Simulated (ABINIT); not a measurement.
Two runs on SnS2 (Berndtite-2T).

The database entry behind the starting cell differs from later determinations by our own check (c about 0.5 % short), so it need not match the best structure at ambient conditions.

```xyz
3
Lattice="3.6390 0.0000 0.0000 -1.8195 3.1515 0.0000 0.0000 0.0000 5.8680" Properties=species:S:1:pos:R:3 pbc="T T T"
Sn    0.0000    0.0000    0.0000
S     0.0000    2.1010    1.4670
S     1.8195    1.0505    4.4010
```

The cell and positions come from the Crystallography Open Database and are kept as given unless a step says otherwise.

The first (ABINIT, G0W0 on LDA, norm-conserving files, 3×3×2 mesh, 220 bands, screening to 179.6 eV, Godby-Needs plasmon pole) moved the gap on the mesh from 1.72 eV to 2.86 eV.

What gap does the second give (ABINIT, evGW0 on LDA, norm-conserving files, 3×3×2 mesh, 220 bands, screening to 179.6 eV, Godby-Needs plasmon pole, carried to self-consistency)?

2.93 eV, that is +0.08 eV from the first. Updating the levels in G widens the gap a little.

A denser mesh or path gives a starting gap of 1.23 eV: the GW mesh misses a band edge, so its gaps are not the fundamental one.

The 3×3×2 mesh is coarse for this cell, which bears on the long-range parts of exchange and screening.

Measured cost of this study's runs, whether or not they are used above (ABINIT, LDA, SnS2, 3 atoms, cutoff 38 Ha), all on 4 MPI ranks of Arm Neoverse V2, shared host:

| run | k-mesh | bands | screening cutoff | frequencies | runs | wall time |
| --- | --- | --- | --- | --- | --- | --- |
| SCF | 6×6×4 | – | – | – | 1 | 21 s |
| states at fixed density | 3×3×2 | 242 | – | – | 1 | 84 s |
| screening | 3×3×2 | 220 | 6.6 Ha | plasmon pole | 1 | 40 s |
| G0W0 self-energy | 3×3×2 | 220 | 6.6 Ha | plasmon pole | 1 | 18 s |
| evGW0 self-energy, one cycle | 3×3×2 | 220 | 6.6 Ha | plasmon pole | 4 | 2.6 min each |

Each time is that of one step. Some steps read the files of earlier runs, which need not all be listed here.

[Paths, hosts, dates, memory and timing lines, banners, echoed tables and standing remarks are left out of the program output.]

[Logs are printed without paths, hosts, clocks, repeated set-up lines and the standing remarks that a program may print on its own settings, such as how far it seeks lower states.]

[Runs of the session that timed out or met a known fault of the program may be left out.]

[Hosts, paths, dates, database ids (printed as entryN), source tags and the programs' standing remarks are cut or masked in the printed files.]

[G0W0 gaps are taken among the corrected bands and points alone; a level outside them can change the order at an edge.]

[Where the unnamed code stands beside ABINIT at settings called matched, ABINIT's density can come from a denser mesh and the files from another edition; pairs whose starting gaps differed by over 0.03 eV were left out, so agreement reads better than it is.]
